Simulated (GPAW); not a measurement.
## Energy-loss spectra of AlN at finite momentum

What would EELS show for AlN at finite q?

Program: GPAW 26.7.0. Level of theory: DFT, LDA, plane-wave PAW (GPAW data sets), scalar-relativistic, RPA, finite momentum transfer. Results are calculated unless marked as measured.

## 1. The starting structure

Symmetry: F-43m, No. 216, cubic system. Conventional cell: a = 4.368 Å, b = 4.368 Å, c = 4.368 Å, α = 90.00°, β = 90.00°, γ = 90.00°. Al has 4 N at 1.89 Å nearest. Nearest to N lie 4 Al at 1.89 Å. Farther neighbours and most contacts between anions are not listed.

As a file:

```cif
data_structure
_symmetry_space_group_name_H-M 'F-43m'
_symmetry_Int_Tables_number 216
_cell_length_a 4.3680
_cell_length_b 4.3680
_cell_length_c 4.3680
_cell_angle_alpha 90.000
_cell_angle_beta 90.000
_cell_angle_gamma 90.000
_cell_volume 83.34
loop_
_atom_site_label
_atom_site_type_symbol
_atom_site_symmetry_multiplicity
_atom_site_Wyckoff_symbol
_atom_site_fract_x
_atom_site_fract_y
_atom_site_fract_z
_atom_site_occupancy
Al1 Al 4 a 0.00000 0.00000 0.00000 1
N1 N 4 d 0.25000 0.25000 0.75000 1
```

## 2. Ground state

First the ground state: is it a metal or has it a gap?

This step: DFT, LDA, plane-wave PAW (GPAW data sets), scalar-relativistic, ground state (GPAW 26.7.0).

Contents of gs.py:

```python
from ase import Atoms
from ase.dft.bandgap import bandgap
from gpaw import GPAW, PW, FermiDirac

atoms = Atoms(['Al', 'N'],
              cell=[[0.000000000000, 2.183993559600, 2.183993559600],
                    [2.183993559600, 0.000000000000, 2.183993559600],
                    [2.183993559600, 2.183993559600, 0.000000000000]],
              scaled_positions=[[0.000000000000, 0.000000000000, 0.000000000000],
                                [0.250000000000, 0.250000000000, 0.250000000000]],
              pbc=[True, True, True])
atoms.calc = GPAW(mode=PW(500), xc='LDA', kpts={'size': (9, 9, 9), 'gamma': True},
                  occupations=FermiDirac(0.05), maxiter=150, txt='gs.txt')
print('energy (eV)', atoms.get_potential_energy())
print('Fermi level (eV)', atoms.calc.get_fermi_level())
print('valence electrons', atoms.calc.get_number_of_electrons())
print('gap (eV)', bandgap(atoms.calc, output=None)[0])
print('direct gap (eV)', bandgap(atoms.calc, direct=True, output=None)[0])
atoms.calc.write('gs.gpw')
```

On the command line:

```console
$ OMP_NUM_THREADS=1 python gs.py
```

Numbers of over 12 decimals in the logs are rounded to 6 here.

Log:

```text
__  _  _
 | _ |_)|_||  |
 |__||  | ||/\| - 26.7.0

Versions:
  Python: 3.12.14
  ASE:    3.29.0
  Numpy:  2.5.5
  Scipy:  1.18.1
  Libxc:  7.0.0

Input parameters:
  mode=PW(ecut=500.0),
  kpts=MonkhorstPack(size=(9, 9, 9), gamma=True),
  maxiter=150,
  occupations=Occupations(name='fermi-dirac', width=0.05, fixmagmom=False),
  xc=XC(name='LDA')

Diagonalizing LCAO Hamiltonian
Converting LCAO to pw mode

           N
[...]
|          6 |        18.055 |     0.000 |
|          7 |        18.055 |     0.000 |

Gap: 3.392 eV
Transition (v -> c):
  (s=0, k=0, n=3, [0.00, 0.00, 0.00]) -> (s=0, k=30, n=4, [0.44, 0.44, 0.00])
Direct/indirect transitions are different
Direct gap: 4.173 eV
Transition at: (s=0, k=0, n=3, [0.00, 0.00, 0.00])

--- standard output ---
energy (eV) -15.749940
Fermi level (eV) 6.728586
valence electrons 8.0
gap (eV) 3.391886
direct gap (eV) 4.173131
[key lines of the parts left out:]
Converged in 8 steps
Free energy:     -15.749940
dipole moment: (-8.682594, -8.682594, -8.682594)  # |e|*Ang
```

The job ended after 3.5 s (1 thread of Arm Neoverse V1, shared host; peak memory 0.12 GiB).

Read-outs, printed or worked out from the files:

- energy: -15.75 eV
- Fermi energy: 6.729 eV
- gap on the k-mesh: 3.392 eV
- direct gap on the mesh: 4.173 eV
- electrons: 8

There is a gap, 3.39 eV on this mesh (points off the mesh can give less).

## 3. Bands for the response

At the fixed density, many empty bands are solved on the mesh of the response, since the spectrum sums over them.

This step: DFT, LDA, plane-wave PAW (GPAW data sets), scalar-relativistic, bands at fixed density (GPAW 26.7.0).

Contents of nscf.py:

```python
from ase.dft.bandgap import bandgap
from gpaw import GPAW, FermiDirac

calc = GPAW('gs.gpw').fixed_density(kpts={'size': (14, 14, 14), 'gamma': True}, nbands=28, convergence={'bands': 22},
                                    occupations=FermiDirac(0.001), txt='nscf.txt')
print('gap (eV)', bandgap(calc, output=None)[0])
print('direct gap (eV)', bandgap(calc, direct=True, output=None)[0])
print('top band over the Fermi level (eV)', min(calc.get_eigenvalues(kpt=k)[21] for k in range(len(calc.get_ibz_k_points()))) - calc.get_fermi_level())
calc.write('full.gpw', mode='all')
```

On the command line:

```console
$ OMP_NUM_THREADS=1 python nscf.py
```

Log:

```text
Diagonalizing LCAO Hamiltonian
Converting LCAO to pw mode
convergence criteria:
- Maximum integral of absolute [eigenst]ate change: 4e-08 eV^2 / valence electron
maximum number of iterations: 150

SCF iterations
|iter     |      energy | eigst |  dens |
|iter:   1||             | +3.37 |       |
|iter:   2||             | +1.66 |       |
|iter:   3||             | -0.74 |       |
|iter:   4||             | -2.41 |       |
|iter:   5||             | -4.34 |       |
|iter:   6||             | -5.84 |       |
|iter:   7||             | -6.95 |       |
|iter:   8||             | -8.01c|       |
SCF steps: 8
  __  _  _
 | _ |_)|_||  |
 |__||  | ||/\| - 26.7.0

Versions:
  Python: 3.12.14
  ASE:    3.29.0
  Numpy:  2.5.5
  Scipy:  1.18.1
  Libxc:  7.0.0

Input parameters:
  mode=PW(ecut=500.0),
  convergence={'bands': 22},
  gpts=array([16, 16, 16]),
  kpts=MonkhorstPack(size=(14, 14, 14), gamma=True),
  maxiter=150,
  nbands=28,
  occupations=Occupations(name='fermi-dirac', width=0.001, fixmagmom=False),
  parallel={},
  xc=XC(name='LDA')

--- standard output ---
gap (eV) 3.207136
direct gap (eV) 4.173131
top band over the Fermi level (eV) 40.737726
```

It took 19 s on 1 thread; peak memory 0.16 GiB.

Numbers from this step:

```
gap on the k-mesh : 3.207 eV
```

## 4. Loss at finite momentum

The inverse dielectric function at finite momentum is what electrons and inelastic X-rays measure.

This step: DFT, LDA, plane-wave PAW (GPAW data sets), scalar-relativistic, RPA, finite momentum transfer (GPAW 26.7.0).

Contents of eels.py:

```python
import numpy as np
from gpaw.response.df import DielectricFunction

df = DielectricFunction('full.gpw', frequencies={'type': 'nonlinear', 'domega0': 0.03, 'omega2': 8},
                        ecut=50,
                        eta=0.15,
                        nbands=22,
                        txt='df.txt')
for i, q_c in enumerate([[0.0714285714, 0.0000000000, 0.0000000000], [0.1428571429, 0.0000000000, 0.0000000000], [0.2142857143, 0.0000000000, 0.0000000000], [0.2857142857, 0.0000000000, 0.0000000000], [0.3571428571, 0.0000000000, 0.0000000000], [0.4285714286, 0.0000000000, 0.0000000000]]):
    df.get_eels_spectrum(xc='RPA', q_c=np.array(q_c), filename=f'eels_{i}.csv')
```

On the command line:

```console
$ OMP_NUM_THREADS=1 python eels.py
```

Log:

```text
Using integrator: PointIntegrator
NonLinearFrequencyDescriptor(from 0.000 to 62.602 eV, 493 points)
Nonperiodic BCs:  [False False False]
Using integrator: PointIntegrator
NonLinearFrequencyDescriptor(from 0.000 to 62.602 eV, 493 points)
Nonperiodic BCs:  [False False False]

Calculating chi0 body with:
    Ground state adapter containing:
    Number of spins: 1
    Number of kpoints: 2744
    Number of irreducible kpoints: 104
    Number of completely occupied states: 4
    Number of partially occupied states: 4

    Linear response parametrization:
    q_c: [0.0714285714, 0.0, 0.0]
    Number of frequency points: 493
    Planewave cutoff: 50.0
    Number of bands: 22
    Number of planewaves: 15
    Broadening (eta): 0.15

Integrating chi0 body.

Symmetries of q_c:
    Direct symmetries (Uq -> q): 6
    Indirect symmetries (TUq -> q): 0
In total 6 allowed symmetries.

560 groups of equivalent kpoints. 79.591837% reduction.

Integral kind: spectral function
```

It took 28 s on 1 thread; peak memory 0.2 GiB.

This step gave:

- centre of weight of the strongest loss peak in the window: 21.50 eV

The loss function −Im 1/ε(q,E) has structure finer than the step of the table below, so its rows give means over 2 eV, whole bins alone (the curve runs from 0 to 36 eV). Peaks (eV: height): q = 0.18 Å⁻¹ 21.5: 3.05; q = 0.36 Å⁻¹ 22.4: 2.64; q = 0.53 Å⁻¹ 22.2: 2.29; q = 0.71 Å⁻¹ 22.9: 1.91; q = 0.89 Å⁻¹ 21.9: 1.54.

The momentum lies along (-0.58, 0.58, 0.58). Loss function −Im 1/ε(q,E) against energy loss; means over each step:

| energy loss (eV) | q = 0.18 Å⁻¹ | q = 0.36 Å⁻¹ | q = 0.53 Å⁻¹ | q = 0.71 Å⁻¹ | q = 0.89 Å⁻¹ | q = 1.07 Å⁻¹ |
| --- | --- | --- | --- | --- | --- | --- |
| 2 | 0.00174 | 0.00158 | 0.00141 | 0.00122 | 0.00107 | 9.3e-4 |
| 4 | 0.00903 | 0.00561 | 0.00405 | 0.00350 | 0.00326 | 0.00296 |
| 6 | 0.0583 | 0.0514 | 0.0377 | 0.0230 | 0.0156 | 0.0118 |
| 8 | 0.166 | 0.145 | 0.118 | 0.0891 | 0.0609 | 0.0409 |
| 10 | 0.199 | 0.195 | 0.186 | 0.167 | 0.149 | 0.122 |
| 12 | 0.220 | 0.216 | 0.213 | 0.207 | 0.202 | 0.199 |
| 14 | 0.283 | 0.284 | 0.270 | 0.240 | 0.214 | 0.194 |
| 16 | 0.411 | 0.414 | 0.436 | 0.468 | 0.479 | 0.457 |
| 18 | 0.826 | 0.824 | 0.813 | 0.766 | 0.714 | 0.669 |
| 20 | 2.05 | 1.89 | 1.64 | 1.40 | 1.15 | 0.911 |
| 22 | 2.72 | 2.49 | 2.17 | 1.80 | 1.48 | 1.23 |
| 24 | 1.34 | 1.39 | 1.38 | 1.29 | 1.15 | 0.946 |
| 26 | 1.06 | 1.09 | 1.15 | 1.15 | 1.05 | 0.938 |
| 28 | 0.658 | 0.675 | 0.720 | 0.817 | 0.888 | 0.863 |
| 30 | 0.469 | 0.513 | 0.574 | 0.656 | 0.749 | 0.844 |
| 32 | 0.427 | 0.453 | 0.504 | 0.593 | 0.685 | 0.748 |
| 34 | 0.449 | 0.482 | 0.528 | 0.578 | 0.643 | 0.717 |

## 5. What came out

| Property | Result |
| --- | --- |
| centre of weight of the strongest loss peak in the window (loss at finite momentum, q = 0.18 per Å) | 21.5 eV |

What this shows: At q = 0.18 Å⁻¹ the loss function has distinct maxima near 21.4 eV and 25.0 eV. Loss at finite momentum: the centre of weight of the main loss peak, taken over the points above half height, moves from 21.5 eV at q = 0.18 Å⁻¹ to 22.3 eV at 0.71 Å⁻¹. Heights and fine structure depend on the k-mesh and the broadening typed. The window ends at 36 eV, and stronger loss can lie above it. Excitons are missing, and the LDA gap sets the onset of loss too low as a rule.

[Machine, clock and banner lines and Python warnings are left out of the logs.]

[Logs are printed without paths, hosts, clocks, repeated set-up lines and the standing remarks that a program may print on its own settings, such as how far it seeks lower states.]

[Hosts, paths, dates, database ids (printed as entryN), source tags and the programs' standing remarks are cut or masked in the printed files.]
